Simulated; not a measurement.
# Lattice dynamics of RbH (Fm-3m), part 3 of 3

Wanted: phonon frequencies of RbH (Fm-3m) and what follows from them.

DFT LDA, scalar-relativistic, plane waves, PAW; PAW set soft_1.

So far, highest frequency on the path or at a solved wavevector (cm⁻¹): step 6 (the dispersion) 760. The relaxed cell has a = 5.788 Å (conventional setting).

The database entry behind the starting cell differs from later determinations by our own check (0.1 to 0.3 % short, probably kX units), so it need not match the best structure at ambient conditions.

### 7. The same by displaced supercells

Finite displacements in a 2×2×2 supercell give force constants from forces alone. They are exact at the wavevectors that the supercell holds, where they check the linear-response result.

input.yaml reads:

```yaml
crystal:
  lattice:
    - [0.0, 2.8939087476, 2.8939087476]
    - [2.8939087476, 0.0, 2.8939087476]
    - [2.8939087476, 2.8939087476, 0.0]
  atoms:
    - { symbol: Rb, position: [0.0, 0.0, 0.0] }
    - { symbol: H, position: [0.5, 0.5, 0.5] }
kpoints:
  mp_grid: { grid: [8, 8, 8] }
hamiltonian:
  xc: lda
  pseudopotentials: { kind: paw, paw: { folder: soft_1 }, xc_functional: pbe }
scf:
  occupations: { method: fixed }
output:
  eigenvalues: true
phonons:
  method: fd
  supercell: [2, 2, 2]
  temperatures: { t_max: 1000, t_step: 50 }
  qpath:
    path:
      - [[0.0, 0.0, 0.0], [0.5, 0.0, 0.5], [0.625, 0.25, 0.625]]
      - [[0.375, 0.375, 0.75], [0.0, 0.0, 0.0], [0.5, 0.5, 0.5], [0.5, 0.25, 0.75], [0.5, 0.0, 0.5]]
    npoints: 10
  non_analytic_term:
    high_frequency_dielectric_tensor: [[3.1368, 0.0, 0.0], [0.0, 3.1368, 0.0], [0.0, 0.0, 3.1368]]
    born_effective_charges:
      - { species: Rb, tensor: [[1.0316, 0.0, 0.0], [0.0, 1.0316, 0.0], [0.0, 0.0, 1.0316]] }
      - { species: H, tensor: [[-1.0316, 0.0, 0.0], [0.0, -1.0316, 0.0], [0.0, 0.0, -1.0316]] }
    source: "zone-centre run at this cell"
```

Run with:

```console
$ dft run input.yaml --threads 4 --pin off --max-ram 10240MiB --backend cpu --events-out ev --progress --plain --runs-dir out
```

Numbers of over 12 decimals in the logs are rounded to 6 here.

Output:

```text
[...]
Crystal: 16 atoms, lattice volume = 387.770 Å³
Basis set: ecut = 420 eV, 7631 PW (Γ)
Bands: 56, of which v1, the nominal top of the filled ones, is band 40 counted from 1 (39 counted from 0)
Symmetry: 384 space group operations
k-points: 8 of 64
[...]
SCF iter   1: F=—  HF=-25494.392396 eV  |F-HF|=—  |Δ(HF+E_count)|=         —  Δρ=2.28e-8  dr2=1.65e-12  ethr=1.00e-12  ⟨swp⟩=3.0  Hψ=1107  notcnv=0
[...]
SCF iter   2: F=-25494.392396 eV  HF=-25494.392396 eV  |F-HF|=1.46e-11  |Δ(HF+E_count)|=    0.00e0  Δρ=8.70e-9  dr2=1.96e-13  ethr=1.00e-12  ⟨swp⟩=3.0  Hψ=894  notcnv=0
SCF 1 converged in 2 iterations: F = -25494.392396 eV  dr2 = 1.96e-13
[...]
Symmetry: 8 space group operations
k-points: 13 of 64 (time reversal used)
[...]
SCF iter   6: F=-25494.392390 eV  HF=-25494.392390 eV  |F-HF|=7.28e-12  |Δ(HF+E_count)|=  3.64e-12  Δρ=6.54e-9  dr2=1.59e-13  ethr=1.00e-12  ⟨swp⟩=5.1  Hψ=2759  notcnv=0
SCF 2 converged in 6 iterations: F = -25494.392390 eV  dr2 = 1.59e-13
[...]
SCF iter   6: F=-25494.392392 eV  HF=-25494.392392 eV  |F-HF|=7.28e-12  |Δ(HF+E_count)|=  7.28e-12  Δρ=1.74e-8  dr2=9.20e-13  ethr=1.00e-12  ⟨swp⟩=6.0  Hψ=2945  notcnv=0
SCF 3 converged in 6 iterations: F = -25494.392392 eV  dr2 = 9.20e-13
[...]
SCF converged after 2 iterations
Free energy (F): -25494.392396 eV
[...]
Internal energy: -25494.392396 eV  (E = F + TS)
E sigma→0 (E₀):  -25494.392396 eV
Fermi energy:    2.909941 eV
[...]
--- Band table (eV; the first three rows and the last of 8) ---
  k-point 0: bands = [... 36 lower, 2.9099, 2.9099, 2.9099, 2.9099, 5.3365, 5.3365, 5.3365, 5.3365, ... 12 higher]
  k-point 1: bands = [... 36 lower, 2.4322, 2.7260, 2.7260, 2.7260, 5.7205, 5.7205, 5.7205, 5.9570, ... 12 higher]
  k-point 2: bands = [... 36 lower, 2.3312, 2.3312, 2.3312, 2.3312, 6.6271, 6.6271, 6.6271, 6.6271, ... 12 higher]
  k-point 7: bands = [... 36 lower, 2.4238, 2.4238, 2.4238, 2.4238, 6.8908, 6.8908, 6.8908, 6.8908, ... 12 higher]
--- Phonons: 2 displaced members + reference (amplitude 0.0025 Å, Σ member SCF iterations 12) ---
  symmetry images taken by strict's conditions (phonons.symmetry_images: auto; settled by no image being taken that strict refuses); asymmetry of the core-correction force 3.9e-15 eV/Å at the most on a site, 2.6e-14 eV/Å summed over every site of the supercell
  ASR residual: 2.131e-5 → 0.000e0 eV/Å²; symmetrization residual: 3.227e-5 eV/Å²
  largest component of a force at the reference: 1.9e-29 eV/Å
  ASR residual per site (eV/Å²): 1.91e-5 2.13e-5
  Γ frequencies (cm⁻¹): 0.00 0.00 0.00 481.34 481.34 481.34
[...]
```

The job ended after 10 s (4 threads of Arm Neoverse V1, shared host; peak memory 0.79 GiB).

This step gave:

```yaml
atoms_in_the_supercell: 16
sum_rule_residual_before_enforcement: 2.13e-5 eV/Å²
```

Interpolated from a 2×2×2 supercell, rough between the solved points, with the LO-TO term (at Γ the limit along the path; where Γ stands inside the path, tables give the limit on arrival). Phonon branches along the path, in cm⁻¹:

```
    point  branch 1  branch 2  branch 3  branch 4  branch 5  branch 6
        Γ         0         0         0       481       481       760
  halfway        38        38        78       529       529       708
        X        51        51        92       526       526       609
  halfway        53        59        90       528       547       608
        U        56        74        83       532       598       603
jump to K        56        74        83       532       598       603
  halfway        47        52        75       519       553       735
        Γ         0         0         0       481       481       760
  halfway        43        43        67       520       520       759
        L        57        57        95       556       556       758
  halfway        59        67        88       545       573       687
        W        67        75        75       564       585       585
  halfway        60        60        88       545       547       605
        X        51        51        92       526       526       609
```

The phonon branches as a text plot (rows in cm⁻¹):

```
    744 |******                 *********************
    712 |      *               *                     *
    681 |       *           ***                       *
    649 |        *         *                           **
    617 |         *********                                  ****
    586 |                ******                       *******
    554 |              **      **             *****************
    522 |   ************************       ***                 **
    491 |***                      *********
    459 |
    427 |
    396 |
    364 |
    332 |
    301 |
    269 |
    237 |
    206 |
    174 |
    142 |
    111 |                                        **
     79 |    *********************          *****  **************
     47 |  **************************     ***************    ****
     16 |****                     *********
         Γ           X  U|K            Γ         L        W     X
```

The phonon density of states has structure finer than the step of the table below, so its rows give means over 25 cm⁻¹, whole bins alone (the curve runs from 5 to 765 cm⁻¹). Peaks (cm⁻¹: height): 55.0: 0.0958, 85.0: 0.0682, 535.0: 0.0521.

Tetrahedra on a 18×18×18 mesh, mean over bins of 10 cm-1. Interpolated from a 2×2×2 supercell, rough between the solved points. The phonon density of states by wavenumber; means over each step:

```
wavenumber (cm⁻¹)  phonon density of states (1/cm⁻¹/cell)
               25                                 0.00677
               50                                  0.0538
               75                                  0.0451
              100                                  0.0141
              125                                       0
              150                                       0
              175                                       0
              200                                       0
              225                                       0
              250                                       0
              275                                       0
              300                                       0
              325                                       0
              350                                       0
              375                                       0
              400                                       0
              425                                       0
              450                                       0
              475                                  3.9e-4
              500                                 0.00404
              525                                  0.0238
              550                                  0.0340
              575                                  0.0153
              600                                 0.00532
              625                                 0.00527
              650                                 0.00513
              675                                 0.00557
              700                                 0.00622
              725                                 0.00728
              750                                 0.00729
```

At Γ the two methods differ by at most 0.0 cm⁻¹.

### 8. Outcome

* space group after relaxation (within 0.01 Å): Fm-3m
* volume per atom: 24.2 Å³
* gap on the k-mesh: 2.43 eV
* highest optical mode at the zone centre (no LO-TO term): 481 cm⁻¹
* top of the zone-centre spectrum with the field: 760 cm⁻¹
* lowest optical zone-centre mode: 481 cm⁻¹
* mean high-frequency dielectric constant: 3.14
* mean static dielectric constant: 7.82
* largest Born charge (third of the trace): 1.03 e
* lowest mode on the q mesh (acoustic modes at Γ apart): 38.3 cm⁻¹
* highest frequency on the path or at a solved wavevector: 760 cm⁻¹
* zero-point energy per atom: 61.4 meV
* heat capacity at 300 K: 19.0 J/(mol atoms K)
* vibrational entropy at 300 K: 30.6 J/(mol atoms K)
* Debye temperature (second moment): 793 K
* imaginary modes on the 4×4×4 q mesh: none

**Reading.** The structure is a minimum as far as tested: no mode is imaginary at the 8 irreducible wavevectors of the 4×4×4 mesh, and the softest away from the acoustic zeros lies at 38 cm⁻¹. Without the field, the optical modes at Γ form one degenerate level at 481 cm⁻¹. The highest mode in this list at Γ, 481.3 cm⁻¹, is mostly motion of H (99 % of the kinetic energy). With the macroscopic field of the longitudinal modes the top of the zone-centre spectrum lies at 760 cm⁻¹, against 481 cm⁻¹ without it. Lattice motion raises the mean dielectric constant from 3.137 to 7.817. The strongest infrared line is at 481 cm⁻¹. On the path and the mesh, the widest gap between branches runs from 95 to 481 cm⁻¹. Finite displacements and linear response differ by 0.0 cm⁻¹ in the highest zone-centre mode. The PAW files were made for PBE and serve the other functionals too. These are harmonic frequencies at zero temperature: anharmonic shifts, linewidths and thermal expansion are left out.

[Logs are printed without paths, hosts, clocks, repeated set-up lines and the standing remarks that a program may print on its own settings, such as how far it seeks lower states.]

[Hosts, paths, dates, database ids (printed as entryN), source tags and the programs' standing remarks are cut or masked in the printed files.]
